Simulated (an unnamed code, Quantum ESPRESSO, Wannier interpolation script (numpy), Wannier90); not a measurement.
# Berry curvature and Hall response of BeCo, part 2 of 2

Wanted: a Wannier model of BeCo with spin–orbit coupling, checked against the run, and its Hall response.

Quantum ESPRESSO and Wannier90; PBE, plane waves, spinors with spin–orbit coupling; Wannier interpolation.

So far. Step 2 (Self-consistent run): The largest moment ends at 0.47 μB, far under the largest typed one.

**7. Hall conductivity by postw90**

Level of this step: PBE plane-wave DFT on spinors with spin-orbit coupling, PseudoDojo norm-conserving fully relativistic potentials; Wannier interpolation, rigid bands, intrinsic parts; majority spin along the axis (Wannier90).

postw90 sums the same curvature point by point at zero temperature, here on a coarse mesh as a check of size and sign.

Input file w.win:

```
(the same file with)
berry = true
berry_task = ahc
berry_kmesh = 15 15 15
berry_curv_adpt_kmesh = 3
berry_curv_adpt_kmesh_thresh = 200
fermi_energy_min = 14.0891
fermi_energy_max = 16.0891
fermi_energy_step = 0.1
```

Command:

```
$ OMP_NUM_THREADS=1 mpirun -n 2 postw90.x w > ahc.out
```

The program printed:

```text
[excerpt: banners, tables of k-points and intermediate centres left out]
                                    SYSTEM
                                    ------
                              Lattice Vectors (Ang)
                    a_1     2.606000   0.000000   0.000000
                    a_2     0.000000   2.606000   0.000000
                    a_3     0.000000   0.000000   2.606000
                   Unit Cell Volume:      17.69796  (Ang^3)
                        Reciprocal-Space Vectors (Ang^-1)
                    b_1     2.411046   0.000000   0.000000
                    b_2     0.000000   2.411046   0.000000
                    b_3     0.000000   0.000000   2.411046
 *----------------------------------------------------------------------------*
 |   Site       Fractional Coordinate          Cartesian Coordinate (Ang)     |
 +----------------------------------------------------------------------------+
 | be   1   0.00000   0.00000   0.00000   |    0.00000   0.00000   0.00000    |
 | co   1   0.50000   0.50000   0.50000   |    1.30300   1.30300   1.30300    |
 *----------------------------------------------------------------------------*
 *-------------------------------- POSTW90 -----------------------------------*
 |  Number of Wannier Functions               :                26             |
 |  Number of electrons per state             :                 1             |
 |  Scissor shift applied to conduction bands :             0.000             |
 |  Number of valence bands                   :       not defined             |
 |  Fermi energy     :      21 steps from   14.089 to   16.089 eV             |
 |  Output verbosity (1=low, 5=high)          :                 1             |
 |  Timing Level (1=low, 5=high)              :                 1             |
[... cut ...]
 ==========    -0.0000    -0.0000   202.6629
 Fermi energy (ev):   15.0891
  Points triggering refinement:    0( 0.00%)
 AHC (S/cm)       x          y          z
 ==========     0.0000     0.0000   235.6008
 Fermi energy (ev):   15.1891
  Points triggering refinement:    8( 0.24%)
 AHC (S/cm)       x          y          z
 ==========     0.0000    -0.0000   187.3281
 Fermi energy (ev):   15.2891
  Points triggering refinement:    0( 0.00%)
 AHC (S/cm)       x          y          z
 ==========     0.0000    -0.0000    37.2664
 Fermi energy (ev):   15.3891
  Points triggering refinement:    0( 0.00%)
 AHC (S/cm)       x          y          z
 ==========     0.0000     0.0000    30.4507
 Fermi energy (ev):   15.4891
  Points triggering refinement:    0( 0.00%)
 AHC (S/cm)       x          y          z
 ==========     0.0000     0.0000    21.2908
 Fermi energy (ev):   15.5891
  Points triggering refinement:    0( 0.00%)
 AHC (S/cm)       x          y          z
 ==========     0.0000    -0.0000   -61.7185
 Fermi energy (ev):   15.6891
  Points triggering refinement:    0( 0.00%)
 AHC (S/cm)       x          y          z
 ==========     0.0000    -0.0000    15.6661
 Fermi energy (ev):   15.7891
  Points triggering refinement:    0( 0.00%)
 AHC (S/cm)       x          y          z
 ==========     0.0000    -0.0000    36.7336
 Fermi energy (ev):   15.8891
  Points triggering refinement:    8( 0.24%)
 AHC (S/cm)       x          y          z
 ==========     0.0000    -0.0000 -6623.7316
 Fermi energy (ev):   15.9891
  Points triggering refinement:    0( 0.00%)
 AHC (S/cm)       x          y          z
 ==========     0.0000    -0.0000    56.7644
 Fermi energy (ev):   16.0891
  Points triggering refinement:    0( 0.00%)
 AHC (S/cm)       x          y          z
 ==========     0.0000    -0.0000    46.9954
 *===========================================================================*
 *===========================================================================*
 All done: postw90 exiting
```

Hardware: 2 MPI ranks of Arm Neoverse V2, shared host.

T = 0 K, mesh [15, 15, 15]. The anomalous Hall conductivity, xy by shift of the Fermi energy, zero at the Fermi energy typed for the model:

```
shift of the Fermi energy (eV)  anomalous Hall conductivity, xy (S/cm)
                        -1.000                                     141
                        -0.900                                    -890
                        -0.800                                   -1107
                        -0.700                                   -1647
                        -0.600                                   -1943
                        -0.500                                    -807
                        -0.400                                    -344
                        -0.300                                    -399
                        -0.200                                   -1334
                        -0.100                                     203
                         0.000                                     236
                         0.100                                     187
                         0.200                                    37.3
                         0.300                                    30.5
                         0.400                                    21.3
                         0.500                                   -61.7
                         0.600                                    15.7
                         0.700                                    36.7
                         0.800                                   -6624
                         0.900                                    56.8
                         1.000                                      47
```

The scan is centred on the Fermi energy typed for the model. At zero temperature and on this coarse mesh it is a rough check.

**8. Sums over the zone**

Now the model is summed over the zone. Several meshes show the convergence; the finer ones use the symmetry of the state to skip equivalent points.

A script takes Wannier90's subspace and gauge as they are, with no iterations of its own, and reads the exact spin matrices. Pairs of states closer than 0.02 eV are damped in the spin and orbital sums (the key broadening serves the optics alone). Meshes are rounded to multiples of the Wannier mesh, and the results are averaged over the point group, which imposes its zeros and equalities. The key l_leaves_out drops the listed p shells from the orbital operator. Vectors are given as (σ_yz, σ_zx, σ_xy). The axis is that of the majority spin, which the programs print as a positive magnetization (up less down electrons); the magnetic moment of electrons points against their spin, so papers that count along it give the other sign.

Input file berry.in:

```
seed = w
model = wannier90
reduce_mesh = true
fermi_energy = 15.08907
temperature = 200
threads = 2
electrons = 11
moments = 0.000 -0.000 -0.027  -0.000 -0.000 0.467
meshes = 25 25 25  55 55 55  80 80 80
outer_window = 5.27 65.1
frozen_window = 5.27 18.09
l_leaves_out = 2 4  # p shells of the metals
broadening = 0.2
plane = -0.5 -0.5 -0.0  1 0 0  0 1 0
plane_points = 61
node_window = 0.2
node_mesh = 14
```

Command:

```
$ python berry.py berry.in
```

The program printed:

```text
Wannier interpolation of Berry-phase quantities

 bands 54, functions 26, k-points 125 (5 5 5), neighbours 6
 states in the outer window: 48 to 53; frozen: 12 to 14
 subspace: Omega_I = 13.6052 A^2 [...]; least singular value of the projections 3.12e-01; [...]; share on the trial orbitals 0.9831
 total spread 24.2852 A^2
   n      centre (A)                     spread (A^2)
   1    0.0000    0.0000    0.0000     1.0990
   2    0.0000    0.0000    0.0000     1.0978
   3    0.0000    0.0000    0.0000     0.8109
   4    0.0000    0.0000    0.0000     0.8136
   5    0.0000    0.0000    0.0000     0.8109
   6    0.0000    0.0000    0.0000     0.8136
[...]
sums are averaged over 16 operations of the point group (8 with time reversal)
 Fermi level of the model for 11 electrons at 200 K: 15.0643 eV (-25 meV from the typed one)
 model ready after 6 s

 anomalous Hall conductivity at the Fermi level (S/cm)
   mesh            T = 0: yz          zx          xy    |  T: yz          zx          xy       seconds   points summed
   25   25   25          0.0         0.0       204.9  |         0.0         0.0       193.5       9.4     15625
   55   55   55          0.0         0.0       122.0  |         0.0         0.0       212.7       9.7     15750
   80   80   80          0.0         0.0       343.7  |         0.0         0.0       245.5      30.8     50625
 mesh 25 25 25: spin Hall z:xy x:yz y:zx     133.3     235.3     101.7; orbital    1459.1    1477.4    1545.7; Nernst   0.000   0.000   0.060
 mesh 55 55 55: spin Hall z:xy x:yz y:zx     121.0     312.8     177.3; orbital    1445.1    1467.5    1544.3; Nernst   0.000   0.000  -0.189
 mesh 80 80 80: spin Hall z:xy x:yz y:zx     130.4     299.8     181.5; orbital    1453.5    1476.6    1549.8; Nernst   0.000   0.000  -0.041
 largest part removed by the averaging on the shifted mesh 25 25 25 (noise of model and mesh): ahc 5, shc 80, ohc 34

 at the Fermi level, T = 200 K: states below 11.000, density of states 1.870 /eV a cell
 anomalous Nernst conductivity yz zx xy (A/(m K)):     0.000     0.000    -0.041
 plasma energies xx yy zz (eV):    6.711    6.711    6.739
 spin moment of the model (muB):    0.000    0.000    0.430
 orbital moment about the atoms (muB):   0.0000   0.0000   0.0389
 spin Hall conductivity ((hbar/e) S/cm); rows current, columns field
   x         0.0        0.0        0.0
             0.0        0.0      299.8
             0.0     -181.5        0.0
   y         0.0        0.0     -299.8
             0.0        0.0        0.0
           181.5        0.0        0.0
   z         0.0      130.4        0.0
          -130.4        0.0        0.0
             0.0        0.0        0.0
 orbital (atom-centred) Hall conductivity ((hbar/e) S/cm); rows current, columns field
   x         0.0        0.0        0.0
             0.0        0.0     1476.6
             0.0    -1549.8        0.0
   y         0.0        0.0    -1476.6
             0.0        0.0        0.0
          1549.8        0.0        0.0
   z         0.0     1453.5        0.0
         -1453.5        0.0        0.0
             0.0        0.0        0.0
[...]
curvature map on 61 x 61 points: largest |Omega| x y z (A^2)        0.0        0.0       10.5

 touching points of neighbouring bands within 0.2 eV: 17 found (5 s; the search isn't exhaustive)
    k (fractional)              lower band  E-EF (eV)  Chern number
  -0.1322   0.0273   0.0000       10      -0.020 line or unresolved
   0.0273  -0.1322   0.0000       10      -0.020 line or unresolved
   0.1535   0.0276   0.0000       10      -0.092 line or unresolved
   0.0276   0.1535   0.0000       10      -0.092 line or unresolved
  -0.0419  -0.0710   0.0000       10       0.131 line or unresolved
  -0.3595  -0.4206  -0.5000        8       0.191 line or unresolved
  -0.4206  -0.3595   0.5000        8       0.191 line or unresolved
  -0.3294  -0.3705  -0.5000        8      -0.131 line or unresolved
  -0.3705  -0.3294  -0.5000        8      -0.131 line or unresolved
  -0.0310   0.1719   0.0000       10      -0.159 line or unresolved
   0.1719  -0.0310   0.0000       10      -0.159 line or unresolved
   0.4173  -0.3580   0.5000        8       0.176 line or unresolved
  -0.3580   0.4173   0.5000        8       0.176 line or unresolved
   0.2043  -0.1267   0.5000       11      -0.164 line or unresolved
  -0.1267   0.2043   0.5000       11      -0.164 line or unresolved
  -0.2274   0.1100   0.5000       11      -0.182 line or unresolved
   0.1100  -0.2274   0.5000       11      -0.182 line or unresolved

 done after 65 s
```

Wall time 66 s (2 threads); peak memory 0.38 GiB.

The model could not be held against a path, so its sums are not taken as properties.

Numbers from this step:

```yaml
least_singular_value_of_the_projections: 0.3124
```

**9. Spin Hall conductivity by postw90**

postw90 gives one component by its own formula, as a check of size and sign.

Input file w.win:

```
(the same file with)
berry = true
berry_task = shc
shc_method = qiao
berry_kmesh = 20 20 20
shc_alpha = 1
shc_beta = 2
shc_gamma = 3
kubo_adpt_smr = false
kubo_smr_fixed_en_width = 0.02
fermi_energy_min = 14.0891
fermi_energy_max = 16.0891
fermi_energy_step = 0.1
```

Command:

```
$ OMP_NUM_THREADS=1 mpirun -n 2 postw90.x w > shc.out
```

The program printed:

```text
[excerpt: banners, tables of k-points and intermediate centres left out]
                                    SYSTEM
                                    ------
                              Lattice Vectors (Ang)
                    a_1     2.606000   0.000000   0.000000
                    a_2     0.000000   2.606000   0.000000
                    a_3     0.000000   0.000000   2.606000
                   Unit Cell Volume:      17.69796  (Ang^3)
                        Reciprocal-Space Vectors (Ang^-1)
                    b_1     2.411046   0.000000   0.000000
                    b_2     0.000000   2.411046   0.000000
                    b_3     0.000000   0.000000   2.411046
 *----------------------------------------------------------------------------*
 |   Site       Fractional Coordinate          Cartesian Coordinate (Ang)     |
 +----------------------------------------------------------------------------+
 | be   1   0.00000   0.00000   0.00000   |    0.00000   0.00000   0.00000    |
 | co   1   0.50000   0.50000   0.50000   |    1.30300   1.30300   1.30300    |
 *----------------------------------------------------------------------------*
 *-------------------------------- POSTW90 -----------------------------------*
 |  Number of Wannier Functions               :                26             |
 |  Number of electrons per state             :                 1             |
 |  Scissor shift applied to conduction bands :             0.000             |
 |  Number of valence bands                   :       not defined             |
 |  Fermi energy     :      21 steps from   14.089 to   16.089 eV             |
 |  Output verbosity (1=low, 5=high)          :                 1             |
 |  Timing Level (1=low, 5=high)              :                 1             |
[... cut ...]
 +----------------------------------------------------------------------------+
 | Completeness relation is fully satisfied [Eq. (B1), PRB 56, 12847 (1997)]  |
 +----------------------------------------------------------------------------+
 |                  b_k Vectors (Ang^-1) and Weights (Ang^2)                  |
 |                  ----------------------------------------                  |
 |            No.         b_k(x)      b_k(y)      b_k(z)        w_b           |
 |            ---        --------------------------------     --------        |
 +----------------------------------------------------------------------------+
 |                           b_k Directions (Ang^-1)                          |
 |                           -----------------------                          |
 |            No.           x           y           z                         |
 |            ---        --------------------------------                     |
 +----------------------------------------------------------------------------+
 Reading restart information from file w.chk :
 written on   at 19:39:44 ... done
 Reading overlaps from w.mmn in get_AA_R
 Reading spin matrices from w.spn in get_SS_R : Created
 Reading spin matrices from w.spn in get_SHC_R : Created
 Reading overlaps from w.mmn in get_SHC_R
 Properties calculated in module  b e r r y
   * Spin Hall Conductivity
     Qiao's SHC (Phys.Rev.B 98.214402)
     Fermi energy scan
 Calculation started
   k-points       wall      diff
 Interpolation grid: 20 20 20
 Using fixed smearing
       fixed smearing width    0.020 eV
 Output data files related to Spin Hall conductivity:
   * w-shc-fermiscan.dat
 All done: postw90 exiting
```

T = 0 K, mesh [20, 20, 20]. The spin Hall conductivity, z:xy by shift of the Fermi energy, zero at the Fermi energy typed for the model:

```
shift of the Fermi energy (eV)  spin Hall conductivity, z:xy ((hbar/e) S/cm)
                        -1.000                                          -623
                        -0.900                                          -654
                        -0.800                                          -809
                        -0.700                                          -498
                        -0.600                                         -1070
                        -0.500                                           330
                        -0.400                                         -61.8
                        -0.300                                          46.3
                        -0.200                                         -87.4
                        -0.100                                           108
                         0.000                                           116
                         0.100                                           130
                         0.200                                          98.8
                         0.300                                           107
                         0.400                                           106
                         0.500                                          90.2
                         0.600                                          40.1
                         0.700                                          41.7
                         0.800                                          -219
                         0.900                                          67.7
                         1.000                                          52.6
```

The scan is centred on the Fermi energy typed for the model. At zero temperature and on this coarse mesh it is a rough check.

**10. Outcome**

| Property | Result |
| --- | --- |
| Hall conductivities | none obtained |

What this shows: No Hall value is taken from this chain: the model could not be checked on a path, as told above.

[Logs and program files are shortened in this print: banners, set-up blocks, solver, clock and traceback lines can be left out without a mark of their own.]

[Logs are printed without paths, hosts, clocks, repeated set-up lines and the standing remarks that a program may print on its own settings, such as how far it seeks lower states.]

[Hosts, paths, dates, database ids (printed as entryN), source tags and the programs' standing remarks are cut or masked in the printed files.]

[Where a cell is said to come from a database of computed structures, the database is the Materials Project.]

[Lattice constants of own cells that a recipe calls measured were typed without a cited source.]

[This study's Quantum ESPRESSO runs used version 7.5.]
